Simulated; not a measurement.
**Optical spectrum of SrSn2N2 (model structure), level by level**

Aim: to see which settings the spectrum of SrSn2N2 (model structure) depends on, and what each costs. The structure is a model built here, which may or may not match a known phase.

Main program and level: unnamed code; DFT, PBE, plane-wave PAW, default files, scalar-relativistic, independent-particle optical response without local fields.

## (1) Starting point

The cell holds 5 atoms: 2 Sn, 1 Sr and 2 N. Its edges and angles: a = 3.511 Å, b = 3.511 Å, c = 35.182 Å, α = 90.0°, β = 90.0°, γ = 120.0°. All Pb replaced by Sn in a single layer of SrPb2N2. Vacuum lies along c. The height across the vacuum is the one that the program set for its solve, not the one typed.

As a file:

```cif
data_structure
_symmetry_space_group_name_H-M 'P 1'
_symmetry_Int_Tables_number 1
_cell_length_a 3.5107
_cell_length_b 3.5107
_cell_length_c 35.1821
_cell_angle_alpha 90.000
_cell_angle_beta 90.000
_cell_angle_gamma 120.000
_cell_volume 375.52
loop_
_atom_site_label
_atom_site_type_symbol
_atom_site_fract_x
_atom_site_fract_y
_atom_site_fract_z
_atom_site_occupancy
Sn1 Sn 0.00000 0.00000 0.22904 1
Sn2 Sn 0.33333 0.66667 0.39080 1
Sr3 Sr 0.66667 0.33333 0.30992 1
N4 N 0.00000 0.00000 0.35545 1
N5 N 0.33333 0.66667 0.26439 1
```

## (2) Relaxation

The structure was built or cut out here, so it is relaxed before any spectrum is computed.

This step: DFT, PBE, plane-wave PAW, default files, scalar-relativistic, relaxation.

Input file input.yaml:

```yaml
crystal:
  lattice:
    - [3.51066548, 0.0, 0.0]
    - [-1.75533275, 3.04032549, 0.0]
    - [0.0, 0.0, 21.80736046]
  atoms:
    - { symbol: Sn, position: [0.0, 0.0, 0.36951588] }
    - { symbol: Sn, position: [0.33333333, 0.66666667, 0.63048412] }
    - { symbol: Sr, position: [0.66666667, 0.33333333, 0.5] }
    - { symbol: "N", position: [0.0, 0.0, 0.57345175] }
    - { symbol: "N", position: [0.33333333, 0.66666667, 0.42654825] }
  periodic: [true, true, false]
kpoints:
  mp_grid: { grid: [9, 9, 1] }
scf:
  occupations: { method: fermi_dirac, width: 0.05 }
hamiltonian:
  xc: pbe
  pseudopotentials: { kind: paw }
output:
  forces: true
  stress: true
relax:
  f_tol: 0.02
  max_steps: 50
  cell: {}
```

On the command line:

```
dft run input.yaml --threads 4 --pin off --max-ram 8192MiB --backend cpu --events-out ev --progress --plain --runs-dir out
```

Numbers of over 12 decimals in the logs are rounded to 6 here.

The program printed:

```text
[...]
cell:  # Å, volume = 367.2998 Å³
    - [3.472038, 5.709976989268199e-9, 0]
    - [-1.736019, 3.006873, 0]
    - [0, 0, 35.182057]
  atoms:
    - { symbol: Sn, position: [2.2204460616580223e-17, 2.3684757708398865e-17, 0.226965] }
    - { symbol: Sn, position: [0.333333, 0.666667, 0.392878] }
    - { symbol: Sr, position: [0.666667, 0.333333, 0.309922] }
    - { symbol: N, position: [2.2204460616580223e-17, 2.3684757708398865e-17, 0.357791] }
    - { symbol: N, position: [0.333333, 0.666667, 0.262052] }
[key lines of the parts left out:]
SCF converged after 7 iterations
Free energy (F): -16361.516704 eV
Fermi energy:    -4.520289 eV
P = ½ c Tr σ = -0.0319 N/m
```

Elapsed: 15 s, on 4 threads of Arm Neoverse V2, shared host; peak memory 0.72 GiB.

With the open boundary the program solves in a cell lengthened to 35.2 Å along the normal; volumes below are of that cell.

Relaxation path:

```
step  energy less that of the first step (eV)  largest force component (eV/Å)  volume (Å³)
   1                                   0.0000                          0.4135       375.52
   2                                   0.0313                          0.5737       366.00
   3                                  -0.0397                          0.2971       366.85
   4                                  -0.0474                          0.0544       367.84
   5                                  -0.0481                          0.0012       366.95
   6                                  -0.0480                          0.0012       367.30
  7*                                  -0.0454                          0.0005       367.30
```

Relaxation steps marked * repeat the geometry before them on a plane-wave basis chosen anew for their cell, so energy and pressure can jump there. Relaxation step 2 was tried and not accepted.

Forces are held to the 12 operations that the run works with; a distortion that breaks them can't arise in this run.

```
cell as run  before  after  change
      a (Å)   3.511  3.472  -1.1 %
      b (Å)   3.511  3.472  -1.1 %
```

The atoms that moved most (Å, along periodic axes as changes of fractional coordinates times the final cell, across vacuum about the mean position):

```
atom     dx     dy      dz  length
  N4  0.000  0.000   0.082   0.082
  N5  0.000  0.000  -0.082   0.082
 Sn1  0.000  0.000  -0.073   0.073
 Sn2  0.000  0.000   0.073   0.073
```

The relaxed structure:

```cif
data_structure
_symmetry_space_group_name_H-M 'P 1'
_symmetry_Int_Tables_number 1
_cell_length_a 3.4720
_cell_length_b 3.4720
_cell_length_c 35.1821
_cell_angle_alpha 90.000
_cell_angle_beta 90.000
_cell_angle_gamma 120.000
_cell_volume 367.30
loop_
_atom_site_label
_atom_site_type_symbol
_atom_site_fract_x
_atom_site_fract_y
_atom_site_fract_z
_atom_site_occupancy
Sn1 Sn 0.00000 0.00000 0.22697 1
Sn2 Sn 0.33333 0.66667 0.39288 1
Sr3 Sr 0.66667 0.33333 0.30992 1
N4 N 0.00000 0.00000 0.35779 1
N5 N 0.33333 0.66667 0.26205 1
```

The relaxation ends with a largest force component of 5.3e-4 eV/Å.

## (3) Spectrum

The spectrum is a sum over vertical transitions between filled and empty bands at the fixed density, so many empty bands are needed.

This step: DFT, PBE, plane-wave PAW, default files, scalar-relativistic, independent-particle optical response without local fields.

Input file input.yaml:

```yaml
crystal:
  lattice:
    - [3.4720377489, 5.7e-09, 0.0]
    - [-1.7360188794, 3.0068728906, 0.0]
    - [0.0, 0.0, 20.84]
  atoms:
    - { symbol: Sn, position: [0.0, 0.0, 0.3599535614] }
    - { symbol: Sn, position: [0.3333333333, 0.6666666667, 0.6400464386] }
    - { symbol: Sr, position: [0.6666666667, 0.3333333333, 0.5] }
    - { symbol: "N", position: [0.0, 0.0, 0.5808130106] }
    - { symbol: "N", position: [0.3333333333, 0.6666666667, 0.4191869894] }
kpoints:
  mp_grid: { grid: [9, 9, 1] }
scf:
  occupations: { method: fixed }
hamiltonian:
  xc: pbe
  pseudopotentials: { kind: paw }
output:
  optics:
    e_range: [0, 15]
    de: 0.05
    sigma: 0.15
    nscf_kmesh: { grid: [12, 12, 1] }
    bands: { spectra_wanted_up_to: 15 }
```

The program printed:

```text
[...]
Crystal: 5 atoms, lattice volume = 217.569 Å³
Basis set: ecut = 420 eV, 4251 PW (Γ)
Bands: 29, of which v1, the nominal top of the filled ones, is band 24 counted from 1 (23 counted from 0)
[...]
k-points: 12 of 81
[...]
SCF 1 converged in 10 iterations: F = -16361.516729 eV  dr2 = 2.11e-12
[...]
SCF converged after 10 iterations
Free energy (F): -16361.516729 eV
[...]
Fermi energy:    1.062061 eV
[...]
(head of the table of spectra)
# eps_inf(xx yy zz) = 5.439668 5.439668 3.691683
# eps_inf_bands = all
# eps_inf_summed_bands(xx yy zz) = 5.383723 5.383723 3.635306
# eps_inf_completed(xx yy zz) = 5.439668 5.439668 3.691683
# k_sum = mesh_cells
# eps2_relative_error = 0.0014
# eps_inf_relative_error = 0.0038
# f_sum_n_eff(xx yy zz) = 27.826838 27.826838 27.768162 of n_electrons = 48.000000
# f_sum_n_eff_momentum_only(xx yy zz) = 25.369266 25.369266 25.282955
# n_bands = 78
# n_bands_set_by = photon_energy
# valid_up_to_ev = 21.546690
# evaluated_top_ev = 57.900000
# all_electron_strengths = true
# band_completion = completed
# lanczos_steps = 8
# wanted_up_to_ev = 15.000000
# change_inside_cells = 0.0006 (estimated)
```

Wall time 24 s (4 threads); peak memory 1.2 GiB; 91 s of CPU time.

This step gave:

| Property | Result |
| --- | --- |
| static polarisability along x | 7.363 Å |
| onset (0.5 % absorbance, or the direct gap if higher) | 1.783 eV |
| strongest absorbance peak | 4.164 eV |
| peak absorbance | 26.73 % |
| least direct gap on the mesh | 1.783 eV |
| bands summed | 78 |
| spectra valid up to | 21.55 eV |
| program's estimate of the k-sum error in Im epsilon | 0.14 % |
| electrons in the f-sum | 27.83 |

The absorbance of the free sheet, E ∥ x or y has structure finer than the step of the table below, so its rows give means over 0.5 eV, whole bins alone (the curve runs from 0 to 15 eV). Peaks (eV: height): 2.80: 24.5, 4.15: 26.7, 4.95: 23.2, 7.05: 17.3.

Table of absorbance of the free sheet, E ∥ x or y by photon energy; means over each step:

photon energy (eV), absorbance of the free sheet, E ∥ x or y (%) and a bar:
```
      1.0        0.0 
      1.5        0.1 
      2.0        2.3 ###
      2.5       10.6 ##############
      3.0       18.3 #########################
      3.5       15.3 #####################
      4.0       22.3 ##############################
      4.5       21.4 #############################
      5.0       21.9 #############################
      5.5       14.7 ####################
      6.0       12.9 #################
      6.5       16.2 ######################
      7.0       16.3 ######################
      7.5       11.6 ################
      8.0        8.7 ############
      8.5        9.8 #############
      9.0        9.0 ############
      9.5        8.2 ###########
     10.0        5.3 #######
     10.5        4.9 #######
     11.0        4.6 ######
     11.5        5.5 #######
     12.0        5.3 #######
     12.5        4.2 ######
     13.0        4.1 ######
     13.5        3.9 #####
     14.0        4.3 ######
     14.5        5.1 #######
```

## (4) Spin-orbit coupling

Spin-orbit coupling splits p, d and f bands, most on heavy atoms, and doubles the states to solve for.

This step: DFT, PBE, plane-wave PAW, default files, with spin-orbit coupling, independent-particle optical response without local fields.

Edit input.yaml of step 3 so:

```diff
@@ -17,3 +17,6 @@
   xc: pbe
-  pseudopotentials: { kind: paw }
+  pseudopotentials: { kind: paw_fr }
+magnetization:
+  noncollinear: true
+  spin_orbit: true
 output:
```

The program printed:

```text
[...]
Crystal: 5 atoms, lattice volume = 217.569 Å³
Basis set: ecut = 420 eV, 4251 PW (Γ)
Bands: 58, of which v1, the nominal top of the filled ones, is band 48 counted from 1 (47 counted from 0)
[...]
k-points: 12 of 81
[...]
SCF 1 converged in 13 iterations: F = -16366.398075 eV  dr2 = 7.44e-12
[...]
SCF converged after 13 iterations
Magnetization: |M| = 0.0000 μB,  M = (+0.0000, +0.0000, +0.0000) μB
[...]
Free energy (F): -16366.398075 eV
[...]
Fermi energy:    1.054580 eV
[...]
(head of the table of spectra)
# eps_inf(xx yy zz) = 5.447811 5.447811 3.689712
# eps_inf_bands = all
# eps_inf_summed_bands(xx yy zz) = 5.391108 5.391108 3.632570
# eps_inf_completed(xx yy zz) = 5.447811 5.447811 3.689712
# k_sum = mesh_cells
# eps2_relative_error = 0.0014
# eps_inf_relative_error = 0.0038
# f_sum_n_eff(xx yy zz) = 27.682717 27.682717 27.612847 of n_electrons = 48.000000
# f_sum_n_eff_momentum_only(xx yy zz) = 25.310194 25.310194 25.219063
# n_bands = 154
# n_bands_set_by = photon_energy
# valid_up_to_ev = 21.360063
# evaluated_top_ev = 57.700000
# all_electron_strengths = true
# band_completion = completed
# lanczos_steps = 8
# wanted_up_to_ev = 15.000000
# change_inside_cells = 0.0006 (estimated)
```

Elapsed: 4.6 min, on 4 threads; peak memory 2.1 GiB.

Numbers from this step:

- static polarisability along x: 7.376 Å
- onset (0.5 % absorbance, or the direct gap if higher): 1.775 eV
- strongest absorbance peak: 4.161 eV
- peak absorbance: 26.58 %
- least direct gap on the mesh: 1.775 eV
- bands summed: 154
- spectra valid up to: 21.36 eV
- electrons in the f-sum: 27.68

The absorbance of the free sheet has structure finer than the step of the table below, so its rows give means over 0.5 eV, whole bins alone (the curve runs from 0 to 15 eV). Peaks (eV: height): base run 2.80: 24.5, 4.15: 26.7, 4.95: 23.2, 7.05: 17.3; spin-orbit coupling 2.80: 23.9, 4.15: 26.6, 7.05: 17.5.

The runs together. The absorbance of the free sheet by photon energy; means over each step:

```
photon energy (eV)  base run (%)  spin-orbit coupling (%)
               1.0             0                        0
               1.5         0.135                    0.149
               2.0          2.34                     2.41
               2.5          10.6                     11.0
               3.0          18.3                     18.1
               3.5          15.3                     15.3
               4.0          22.3                     22.3
               4.5          21.4                     21.4
               5.0          21.9                     21.7
               5.5          14.7                     14.8
               6.0          12.9                     12.8
               6.5          16.2                     16.2
               7.0          16.3                     16.2
               7.5          11.6                     11.2
               8.0          8.70                     9.09
               8.5          9.76                     9.26
               9.0          9.04                     9.38
               9.5          8.17                     8.19
              10.0          5.33                     5.33
              10.5          4.89                     4.90
              11.0          4.58                     4.59
              11.5          5.49                     5.48
              12.0          5.26                     5.28
              12.5          4.20                     4.21
              13.0          4.14                     4.16
              13.5          3.88                     3.90
              14.0          4.25                     4.25
              14.5          5.07                     5.11
```

The static polarisability hardly moves (7.363 to 7.376 Å), the least direct gap stays at 1.78 eV, the onset stays at 1.78 eV and the strongest peak stays at 4.16 eV, at 12 times the base run's time.

## (5) Functional PBEsol

Another local or semilocal functional on the same cell shows how much of the result is the choice of functional.

This step: DFT, PBEsol, plane-wave PAW, default files, scalar-relativistic, independent-particle optical response without local fields.

Edit input.yaml of step 4 so:

```diff
@@ -16,7 +16,4 @@
 hamiltonian:
-  xc: pbe
-  pseudopotentials: { kind: paw_fr }
-magnetization:
-  noncollinear: true
-  spin_orbit: true
+  xc: pbesol
+  pseudopotentials: { kind: paw }
 output:
```

The program printed:

```text
[...]
Crystal: 5 atoms, lattice volume = 217.569 Å³
Basis set: ecut = 420 eV, 4251 PW (Γ)
Bands: 29, of which v1, the nominal top of the filled ones, is band 24 counted from 1 (23 counted from 0)
[...]
k-points: 12 of 81
[...]
SCF 1 converged in 10 iterations: F = -16149.995057 eV  dr2 = 3.37e-12
[...]
SCF converged after 10 iterations
Free energy (F): -16149.995057 eV
[...]
Fermi energy:    0.960212 eV
[...]
(head of the table of spectra)
# eps_inf(xx yy zz) = 5.541100 5.541100 3.728874
# eps_inf_bands = all
# eps_inf_summed_bands(xx yy zz) = 5.485344 5.485344 3.672658
# eps_inf_completed(xx yy zz) = 5.541100 5.541100 3.728874
# k_sum = mesh_cells
# eps2_relative_error = 0.0013
# eps_inf_relative_error = 0.0038
# f_sum_n_eff(xx yy zz) = 27.912866 27.912866 27.854498 of n_electrons = 48.000000
# f_sum_n_eff_momentum_only(xx yy zz) = 25.452724 25.452724 25.364013
# n_bands = 78
# n_bands_set_by = photon_energy
# valid_up_to_ev = 21.549934
# evaluated_top_ev = 57.750000
# all_electron_strengths = true
# band_completion = completed
# lanczos_steps = 8
# wanted_up_to_ev = 15.000000
# change_inside_cells = 0.0006 (estimated)
```

The job ended after 23 s (4 threads; peak memory 1.2 GiB; 90 s of CPU time).

Read-outs, printed or worked out from the files:

```
static polarisability along x                         : 7.531 Å
onset (0.5 % absorbance, or the direct gap if higher) : 1.745 eV
strongest absorbance peak                             : 4.130 eV
peak absorbance                                       : 27.21 %
least direct gap on the mesh                          : 1.745 eV
bands summed                                          : 78
spectra valid up to                                   : 21.55 eV
program's estimate of the k-sum error in Im epsilon   : 0.13 %
electrons in the f-sum                                : 27.91
```

The absorbance of the free sheet has structure finer than the step of the table below, so its rows give means over 0.5 eV, whole bins alone (the curve runs from 0 to 15 eV). Peaks (eV: height): base run 2.80: 24.5, 4.15: 26.7, 4.95: 23.2, 7.05: 17.3; functional PBEsol 2.80: 24.6, 4.15: 27.2, 4.95: 23.3, 6.45: 17.5.

The runs together. Absorbance of the free sheet against photon energy; means over each step:

```
photon energy (eV)  base run (%)  functional PBEsol (%)
               1.0             0                      0
               1.5         0.135                  0.206
               2.0          2.34                   2.45
               2.5          10.6                   11.5
               3.0          18.3                   18.3
               3.5          15.3                   15.7
               4.0          22.3                   23.1
               4.5          21.4                   21.1
               5.0          21.9                   21.8
               5.5          14.7                   14.6
               6.0          12.9                   13.0
               6.5          16.2                   16.5
               7.0          16.3                   16.2
               7.5          11.6                   11.3
               8.0          8.70                   8.44
               8.5          9.76                   9.82
               9.0          9.04                   8.98
               9.5          8.17                   8.12
              10.0          5.33                   5.43
              10.5          4.89                   4.96
              11.0          4.58                   4.54
              11.5          5.49                   5.46
              12.0          5.26                   5.12
              12.5          4.20                   4.10
              13.0          4.14                   4.15
              13.5          3.88                   3.93
              14.0          4.25                   4.24
              14.5          5.07                   5.16
```

The static polarisability goes from 7.36 to 7.53 Å, the least direct gap goes from 1.78 to 1.74 eV, the onset goes from 1.78 to 1.74 eV and the strongest peak goes from 4.16 to 4.13 eV, at about the same cost.

(Continued in part 2 of 2.)

[Logs are printed without paths, hosts, clocks, repeated set-up lines and the standing remarks that a program may print on its own settings, such as how far it seeks lower states.]

[Hosts, paths, dates, database ids (printed as entryN), source tags and the programs' standing remarks are cut or masked in the printed files.]
